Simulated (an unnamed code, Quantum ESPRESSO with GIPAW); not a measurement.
# SnO2: reducing one 17O shielding tensor by hand

A GIPAW calculation (PBEsol, plane-wave PAW, Quantum ESPRESSO with GIPAW in a patched development version; no macroscopic shape term) gives this shielding tensor, in ppm and Cartesian axes, for one O site of SnO2 (atom 3; bound to Sn3; site symmetry 3m):

```
     -7.37        0.00        0.00
      0.00       -7.37        0.00
      0.00        0.00      -63.09
```

The cell is the P6_3/mmc form of a database entry, atoms relaxed, static and at 0 K, with no spin-orbit coupling beside its heavy atoms.

**Task.** Find the isotropic shielding, the principal values, span and skew, and the reduced anisotropy and asymmetry.

1. The isotropic value is a third of the trace: (-7.37 − 7.37 − 63.09) / 3 = -25.9 ppm.

2. Line positions depend to first order on the symmetric part alone, (σ + σᵀ)/2, which here differs from the tensor by rounding at most. Less the isotropic value it is

```
     18.57        0.00        0.00
      0.00       18.57        0.00
      0.00        0.00      -37.15
```

3. For this traceless matrix D, let p = tr(D²)/6 = 345.0 and q = det(D)/2 = -6407. With φ = arccos(q / p^(3/2)) / 3 = 60.00°, the eigenvalues are 2√p cos(φ + 120°·m): 18.6, 18.6 and -37.1. So σ11 = -63.1, σ22 = -7.4 and σ33 = -7.4 ppm.

4. Span Ω = σ33 − σ11 = 55.7 ppm. Skew κ = 3(σ_iso − σ22)/Ω = -1.00.

5. In the Haeberlen order, zz is the value farthest from σ_iso (-63.1), yy the nearest (-7.4). The reduced anisotropy is σ_zz − σ_iso = -37.1 ppm and η = (σ_yy − σ_xx)/(σ_zz − σ_iso) = 0.00. η = 0 and κ = ±1 follow from the axis through the site.

6. From the shielding alone, a static powder pattern of a rigid site is 55.7 ppm wide, with its peak 0.0 ppm from the most shielded edge; the quadrupolar coupling of this nucleus reshapes it and can swamp it.

Measured cost of this study's runs, whether or not they are used above (PBEsol, SnO2, 6 atoms, k-mesh 12×12×4, cutoff 55 Ry), all on 4 MPI ranks of Arm Neoverse V1, shared host:

| program | run | wall time |
| --- | --- | --- |
| Quantum ESPRESSO's pw.x | SCF | 2.8 min |
| Quantum ESPRESSO's gipaw.x | NMR shieldings | 29 min |

Each time is that of one step. Some steps read the files of earlier runs, which need not all be listed here.

[Banner, clock, file and message-heading lines were taken out of the pw.x and gipaw.x logs.]

[Logs are printed without paths, hosts, clocks, repeated set-up lines and the standing remarks that a program may print on its own settings, such as how far it seeks lower states.]

[Hosts, paths, dates, database ids (printed as entryN), source tags and the programs' standing remarks are cut or masked in the printed files.]

[This study's Quantum ESPRESSO runs used a patched development version (8.0dev).]
